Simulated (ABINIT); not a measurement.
# Excitons of GaN (P6_3mc): kernels and approximations, part 2 of 3

Aim: the absorption spectrum of GaN (P6_3mc) with electron-hole interaction, and what each part of the kernel does.

ABINIT 10.8.3; PBE and many-body steps on it, plane waves. Known limits of the many-body steps: not at the basis limit; no spin-orbit coupling; coarse k mesh; bindings not settled in the k mesh.

So far. Step 5 (Excitons): The lowest state lies at 2.250 eV, 0.368 eV under the direct gap. Step 6 (Triplet (no exchange term)): The lowest triplet lies at 2.171 eV; without spin-orbit coupling triplets are dark, so no spectrum is read.

The database entry behind the starting cell has ideal inner coordinates that were not refined, so it need not match the best structure at ambient conditions.

## (7) Beyond Tamm-Dancoff

Level of this step: Bethe-Salpeter equation on PBE with a scissors shift, plane waves, norm-conserving pseudopotentials (ABINIT).

File run.abi:

```
acell 3*1.0 Angstrom
rprim 
  3.190000000016 -0.000000000004 0.000000000000
  -1.595000000005 2.762621038088 0.000000000000
  0.000000000000 0.000000000000 5.189000000000
ntypat 2
znucl 31 7
natom 4
typat 1 1 2 2
xred 
  0.666666666667 0.333333333333 0.000000000000
  0.333333333333 0.666666666667 0.500000000000
  0.666666666667 0.333333333333 0.375000000000
  0.333333333333 0.666666666667 0.875000000000
pp_dirpath "pseudos"
pseudos "Ga.upf, N.upf"
ecut 45
ngkpt 3 3 2
nshiftk 1
shiftk 0 0 0
kptopt 1
chksymbreak 0
istwfk *1
occopt 1
irdwfk 1
optdriver 99
bs_calctype 1
mbpt_sciss 0.699 eV
bs_loband 22
nband 28
bs_exchange_term 1
bs_coulomb_term 11
bs_coupling 1
bs_algorithm 1
bs_freq_mesh 0 7 0.05 eV
zcut 0.15 eV
ecuteps 4
ecutwfn 22.5
inclvkb 2
irdscr 1
indata_prefix "in"
outdata_prefix "out"
tmpdata_prefix "tmp"
```

On the command line:

```sh
$ OMP_NUM_THREADS=1 mpirun -n 8 abinit run.abi > log
```

Numbers of over 12 decimals in the logs are rounded to 6 here.

Output:

```text
.Version 10.8.3 of ABINIT. v10.8.2 released Aug 2026.

 Symmetries : space group P6_3 m c (#186); Bravais hP (primitive hexag.)
[... echo of the input left out ...]
== DATASET  1 ==================================================================
-   mpi_nproc: 8, omp_nthreads: 1 (-1 if OMP is not activated)

--- !DatasetInfo
iteration_state: {dtset: 1, }
dimensions: {natom: 4, nkpt: 6, mband: 28, nsppol: 1, nspinor: 1, nspden: 1, mpw: 1584, }
cutoff_energies: {ecut:  22.5, pawecutdg:  -1.0, }
electrons: {nelect:   5.20000000E+01, charge:   0.00000000E+00, occopt:   1.00000000E+00, tsmear:   1.00000000E-02, }

 Exciton: Calculation of dielectric properties by solving the Bethe-Salpeter equation
 in frequency domain and reciprocal space on a transitions basis set.
 Based on a program developed by L. Reining, V. Olevano, F. Sottile,
 S. Albrecht, and G. Onida. Incorporated in ABINIT by M. Giantomassi.

.Using double precision arithmetic ; gwpc =  8

[... cell and pseudopotentials left out ...]
--------------------------------------------------------------------------------

 ==== K-mesh for the wavefunctions ====
 Number of points in the irreducible wedge :     6
[... list of points left out ...]
 Together with 12 symmetry operations and time-reversal symmetry
 yields    18 points in the full Brillouin Zone.

 ==== Q-mesh for the screening function ====
 Number of points in the irreducible wedge :     6
[... list of points left out ...]
 Together with 12 symmetry operations and time-reversal symmetry
 yields    18 points in the full Brillouin Zone.

 vcoul_init : cutoff-mode = AUXILIARY_FUNCTION
 q-points for optical limit:   1
     1)      0.000010    0.000020    0.000030
 setmesh: FFT mesh size selected  =    15x   15x   30
[...]
q = (  0.830884  0.000000  0.000000) [r.l.u.]
 q = (  0.000000  0.830884  0.000000) [r.l.u.]
 q = (  0.000000  0.000000  1.560640) [r.l.u.]
 q = (  0.959422 -0.479711  0.000000) [r.l.u.]
 q = ( -0.000000  0.830884  0.000000) [r.l.u.]
 q = (  0.000000  0.000000  1.560640) [r.l.u.]
 Number of electrons calculated from density =   51.3608; Expected =   52.0000
 average of density, n =  0.166433
 r_s =    1.1278
 omega_plasma =   39.3528 [eV]

. Writing resonant excitonic Hamiltonian on file out_BSR; file size=   0.00 [Gb].
. Writing coupling excitonic Hamiltonian on file out_BSC; file size=   0.00 [Gb].
. Direct diagonalization of the full excitonic Hamiltonian, Matrix size= 360
. Using LAPACK sequential version to solve FHv = ev with H positive definite.
 First excitonic eigenvalue:    2.25 [eV].
 Last  excitonic eigenvalue:   13.58 [eV].

 GW  direct gap       2.62  0.00 [eV]
 EXC direct gap       2.25  0.00 [eV]
 EXC binding energy   0.37  0.00 [eV]

 Excitonic eigenvalues up to the GW energy gap [eV]
181 (  2.25  0.00)
182 (  2.25  0.00)
183 (  2.32  0.00)

 Macroscopic dielectric function:
 omega [eV] <KS_RPA_nlf>  <GW_RPA_nlf>  <BSE>
   0.0000   8.8694   0.0000   7.3734   0.0000   8.4371  -0.0000
   0.0500   8.8724   0.0187   7.3747   0.0079   8.4393   0.0134
   0.1000   8.8816   0.0376   7.3786   0.0158   8.4459   0.0269
[...]
0.4000   9.0723   0.1623   7.4584   0.0659   8.5816   0.1135
   0.4500   9.1290   0.1867   7.4816   0.0750   8.6214   0.1297

 Writing KS-RPA macroscopic dielectric function without local fields to file: out_RPA_NLF_MDF
 Writing GW-RPA macroscopic dielectric function without local fields to file: out_GW_NLF_MDF
 Writing EXC Macroscopic dielectric function to file: out_EXC_MDF

== END DATASET(S) ==============================================================
================================================================================

 -outvars: echo values of variables after computation  --------
           etotal      0.0000000000E+00
            nband          28
             nkpt           6
          spgroup         186
 [... the other variables as echoed above ...]

 Calculation completed.
```

Run time: 3.5 s. Hardware: 8 MPI ranks of Arm Neoverse V1, shared host; peak memory 0.58 GiB; 27 s of CPU time.

This step gave:

* direct gap of the transition levels: 2.618 eV
* transitions in the window: 180
* lowest state: 2.25 eV
* binding of the lowest state below the direct gap: 0.3680 eV
* Coulomb term of one mesh cell: 0.4408 eV

The binding is 0.83 times the screened Coulomb term of one mesh cell (0.44 eV), so it is not shown settled.

The lowest state lies at 2.250 eV, 0.368 eV under the direct gap.

## (8) Model screening

Changes to run.abi since step 7:

```diff
@@ -28,9 +28,9 @@
 mbpt_sciss 0.699 eV
-bs_loband 22
-nband 28
+bs_loband 21
+nband 29
 bs_exchange_term 1
-bs_coulomb_term 11
-bs_coupling 1
-bs_algorithm 1
-bs_freq_mesh 0 7 0.05 eV
+bs_coulomb_term 21
+bs_coupling 0
+bs_algorithm 2
+bs_freq_mesh 0 9 0.05 eV
 zcut 0.15 eV
@@ -39,3 +39,6 @@
 inclvkb 2
-irdscr 1
+mdf_epsinf 9.9
+irdden 1
+bs_haydock_niter 300
+bs_haydock_tol -0.02 0
 indata_prefix "in"
```

Output:

```text
.Version 10.8.3 of ABINIT. v10.8.2 released Aug 2026.

 Symmetries : space group P6_3 m c (#186); Bravais hP (primitive hexag.)
[... echo of the input left out ...]
== DATASET  1 ==================================================================
-   mpi_nproc: 8, omp_nthreads: 1 (-1 if OMP is not activated)

--- !DatasetInfo
iteration_state: {dtset: 1, }
dimensions: {natom: 4, nkpt: 6, mband: 29, nsppol: 1, nspinor: 1, nspden: 1, mpw: 1584, }
cutoff_energies: {ecut:  22.5, pawecutdg:  -1.0, }
[...]
0.0500   9.2995   0.0188   7.7728   0.0080   8.9601   0.0135
   0.1000   9.3087   0.0378   7.7767   0.0160   8.9667   0.0271
[...]
0.4000   9.5002   0.1629   7.8571   0.0663   9.1037   0.1145
   0.4500   9.5570   0.1873   7.8804   0.0755   9.1438   0.1308

== END DATASET(S) ==============================================================
================================================================================

 -outvars: echo values of variables after computation  --------
           etotal      0.0000000000E+00
            nband          29
             nkpt           6
          spgroup         186
 [... the other variables as echoed above ...]

 Calculation completed.
```

The job ended after 3.7 s (8 MPI ranks; peak memory 0.58 GiB).

This step gave:

| Item | Value |
| --- | --- |
| direct gap of the transition levels | 2.618 eV |
| transitions in the window | 324 |
| Coulomb term of one mesh cell | 0.4408 eV |

## (9) Empty states on the mesh, 6×6×4 mesh, 42 bands

This step: DFT, PBE, plane waves, norm-conserving pseudopotentials.

File run.abi:

```
acell 3*1.0 Angstrom
rprim 
  3.190000000016 -0.000000000004 0.000000000000
  -1.595000000005 2.762621038088 0.000000000000
  0.000000000000 0.000000000000 5.189000000000
ntypat 2
znucl 31 7
natom 4
typat 1 1 2 2
xred 
  0.666666666667 0.333333333333 0.000000000000
  0.333333333333 0.666666666667 0.500000000000
  0.666666666667 0.333333333333 0.375000000000
  0.333333333333 0.666666666667 0.875000000000
pp_dirpath "pseudos"
pseudos "Ga.upf, N.upf"
ecut 45
ngkpt 6 6 4
nshiftk 1
shiftk 0.11 0.21 0.31
kptopt 3
chksymbreak 0
iscf -2
irdden 1
istwfk *1
nband 42
nbdbuf 4
tolwfr 1e-09
nstep 60
prtvol 0
indata_prefix "in"
outdata_prefix "out"
tmpdata_prefix "tmp"
```

Output:

```text
.Version 10.8.3 of ABINIT. v10.8.2 released Aug 2026.

 Symmetries : space group P6_3 m c (#186); Bravais hP (primitive hexag.)
[... echo of the input left out ...]
== DATASET  1 ==================================================================
-   mpi_nproc: 8, omp_nthreads: 1 (-1 if OMP is not activated)

--- !DatasetInfo
iteration_state: {dtset: 1, }
dimensions: {natom: 4, nkpt: 144, mband: 42, nsppol: 1, nspinor: 1, nspden: 1, mpw: 4474, }
cutoff_energies: {ecut:  45.0, pawecutdg:  -1.0, }
[...]
0.25026    0.25230    0.33802    0.41648    0.58773    0.61120    0.62067    0.64597
   0.67830    0.68465    0.78583    0.82578    0.84031    0.90925    0.92345    0.93461
   0.94211    1.06054
 prteigrs : prtvol=0 or 1, do not print more k-points.

== END DATASET(S) ==============================================================
================================================================================

 -outvars: echo values of variables after computation  --------
            nband          42
             nkpt         144
          spgroup         186
 [... the other variables as echoed above ...]

 Calculation completed.
```

Wall time 65 s (8 MPI ranks); peak memory 0.94 GiB.

Numbers from this step:

| Property | Result |
| --- | --- |
| gap | 2.333 eV |
| k of the valence top | 0.0183, 0.035, 0.0775 |
| k of the conduction bottom | 0.0183, 0.035, 0.0775 |
| least direct gap | 2.333 eV |
| k points computed | 144 |
| lowest point of the top converged band, above the valence top | 17.41 eV |

On this mesh the gap is 2.333 eV.

## (10) Denser, shifted k mesh (6×6×4)

This step: Bethe-Salpeter equation on PBE with a scissors shift, plane waves, norm-conserving pseudopotentials.

Changes to run.abi since step 9:

```diff
@@ -22,10 +22,23 @@
 chksymbreak 0
-iscf -2
+istwfk *1
+occopt 1
+irdwfk 1
+optdriver 99
+bs_calctype 1
+mbpt_sciss 0.699 eV
+bs_loband 21
+nband 29
+bs_exchange_term 1
+bs_coulomb_term 21
+bs_coupling 0
+bs_algorithm 2
+bs_freq_mesh 0 9 0.05 eV
+zcut 0.15 eV
+ecuteps 3
+ecutwfn 22.5
+inclvkb 2
+mdf_epsinf 9.9
 irdden 1
-istwfk *1
-nband 42
-nbdbuf 4
-tolwfr 1e-09
-nstep 60
-prtvol 0
+bs_haydock_niter 300
+bs_haydock_tol -0.02 0
 indata_prefix "in"
```

Output:

```text
.Version 10.8.3 of ABINIT. v10.8.2 released Aug 2026.

 Symmetries : space group P6_3 m c (#186); Bravais hP (primitive hexag.)
[... echo of the input left out ...]
== DATASET  1 ==================================================================
-   mpi_nproc: 8, omp_nthreads: 1 (-1 if OMP is not activated)

--- !DatasetInfo
iteration_state: {dtset: 1, }
dimensions: {natom: 4, nkpt: 144, mband: 29, nsppol: 1, nspinor: 1, nspden: 1, mpw: 1593, }
cutoff_energies: {ecut:  22.5, pawecutdg:  -1.0, }
[...]
0.0500   4.5924   0.0020   4.2042   0.0013   4.5946   0.0018
   0.1000   4.5934   0.0041   4.2049   0.0025   4.5955   0.0037
[...]
0.4000   4.6140   0.0168   4.2176   0.0103   4.6140   0.0150
   0.4500   4.6199   0.0190   4.2212   0.0116   4.6193   0.0170

== END DATASET(S) ==============================================================
================================================================================

 -outvars: echo values of variables after computation  --------
           etotal      0.0000000000E+00
            nband          29
             nkpt         144
          spgroup         186
 [... the other variables as echoed above ...]

 Calculation completed.
```

Wall time 55 s (8 MPI ranks); peak memory 3.1 GiB.

This step gave:

```
direct gap of the transition levels : 3.031 eV
transitions in the window           : 2592
Coulomb term of one mesh cell       : 0.2204 eV
```

## (11) Empty states on the mesh, 6×6×4 mesh, 42 bands

This step: DFT, PBE, plane waves, norm-conserving pseudopotentials.

Changes to run.abi since step 10:

```diff
@@ -22,23 +22,10 @@
 chksymbreak 0
+iscf -2
+irdden 1
 istwfk *1
-occopt 1
-irdwfk 1
-optdriver 99
-bs_calctype 1
-mbpt_sciss 0.699 eV
-bs_loband 21
-nband 29
-bs_exchange_term 1
-bs_coulomb_term 21
-bs_coupling 0
-bs_algorithm 2
-bs_freq_mesh 0 9 0.05 eV
-zcut 0.15 eV
-ecuteps 3
-ecutwfn 22.5
-inclvkb 2
-mdf_epsinf 9.9
-irdden 1
-bs_haydock_niter 300
-bs_haydock_tol -0.02 0
+nband 42
+nbdbuf 4
+tolwfr 1e-09
+nstep 60
+prtvol 0
 indata_prefix "in"
```

Output:

```text
.Version 10.8.3 of ABINIT. v10.8.2 released Aug 2026.

 Symmetries : space group P6_3 m c (#186); Bravais hP (primitive hexag.)
[... echo of the input left out ...]
== DATASET  1 ==================================================================
-   mpi_nproc: 8, omp_nthreads: 1 (-1 if OMP is not activated)

--- !DatasetInfo
iteration_state: {dtset: 1, }
dimensions: {natom: 4, nkpt: 144, mband: 42, nsppol: 1, nspinor: 1, nspden: 1, mpw: 4474, }
cutoff_energies: {ecut:  45.0, pawecutdg:  -1.0, }
[...]
0.25026    0.25230    0.33802    0.41648    0.58773    0.61120    0.62067    0.64597
   0.67830    0.68465    0.78583    0.82578    0.84031    0.90925    0.92345    0.93461
   0.94211    1.06054
 prteigrs : prtvol=0 or 1, do not print more k-points.

== END DATASET(S) ==============================================================
================================================================================

 -outvars: echo values of variables after computation  --------
            nband          42
             nkpt         144
          spgroup         186
 [... the other variables as echoed above ...]

 Calculation completed.
```

Elapsed: 64 s, on 8 MPI ranks; peak memory 0.94 GiB.

Numbers from this step:

| Item | Value |
| --- | --- |
| gap | 2.333 eV |
| k of the valence top | 0.0183, 0.035, 0.0775 |
| k of the conduction bottom | 0.0183, 0.035, 0.0775 |
| least direct gap | 2.333 eV |
| k points computed | 144 |
| lowest point of the top converged band, above the valence top | 17.41 eV |

On this mesh the gap is 2.333 eV.

## (12) Denser, shifted k mesh (6×6×4)

This step: Bethe-Salpeter equation on PBE with a scissors shift, plane waves, norm-conserving pseudopotentials.

Changes to run.abi since step 11:

```diff
@@ -22,10 +22,23 @@
 chksymbreak 0
-iscf -2
+istwfk *1
+occopt 1
+irdwfk 1
+optdriver 99
+bs_calctype 1
+mbpt_sciss 0.699 eV
+bs_loband 21
+nband 29
+bs_exchange_term 1
+bs_coulomb_term 21
+bs_coupling 0
+bs_algorithm 2
+bs_freq_mesh 0 9 0.05 eV
+zcut 0.15 eV
+ecuteps 3
+ecutwfn 22.5
+inclvkb 2
+mdf_epsinf 9.9
 irdden 1
-istwfk *1
-nband 42
-nbdbuf 4
-tolwfr 1e-09
-nstep 60
-prtvol 0
+bs_haydock_niter 300
+bs_haydock_tol -0.02 0
 indata_prefix "in"
```

Output:

```text
.Version 10.8.3 of ABINIT. v10.8.2 released Aug 2026.

 Symmetries : space group P6_3 m c (#186); Bravais hP (primitive hexag.)
[... echo of the input left out ...]
== DATASET  1 ==================================================================
-   mpi_nproc: 8, omp_nthreads: 1 (-1 if OMP is not activated)

--- !DatasetInfo
iteration_state: {dtset: 1, }
dimensions: {natom: 4, nkpt: 144, mband: 29, nsppol: 1, nspinor: 1, nspden: 1, mpw: 1593, }
cutoff_energies: {ecut:  22.5, pawecutdg:  -1.0, }
[...]
0.0500   4.5924   0.0020   4.2042   0.0013   4.5946   0.0018
   0.1000   4.5934   0.0041   4.2049   0.0025   4.5955   0.0037
[...]
0.4000   4.6140   0.0168   4.2176   0.0103   4.6140   0.0150
   0.4500   4.6199   0.0190   4.2212   0.0116   4.6193   0.0170

== END DATASET(S) ==============================================================
================================================================================

 -outvars: echo values of variables after computation  --------
           etotal      0.0000000000E+00
            nband          29
             nkpt         144
          spgroup         186
 [... the other variables as echoed above ...]

 Calculation completed.
```

Wall time 53 s (8 MPI ranks); peak memory 3.1 GiB; 7.1 min of CPU time.

Numbers from this step:

```
direct gap of the transition levels : 3.031 eV
transitions in the window           : 2592
Coulomb term of one mesh cell       : 0.2204 eV
```

[end of part 2 of 3]

[Paths, hosts, dates, memory and timing lines, banners, echoed tables and standing remarks are left out of the program output.]

[Logs are printed without paths, hosts, clocks, repeated set-up lines and the standing remarks that a program may print on its own settings, such as how far it seeks lower states.]

[Runs of the session that timed out or met a known fault of the program may be left out.]

[Hosts, paths, dates, database ids (printed as entryN), source tags and the programs' standing remarks are cut or masked in the printed files.]

[G0W0 gaps are taken among the corrected bands and points alone; a level outside them can change the order at an edge.]

[Where the unnamed code stands beside ABINIT at settings called matched, ABINIT's density can come from a denser mesh and the files from another edition; pairs whose starting gaps differed by over 0.03 eV were left out, so agreement reads better than it is.]
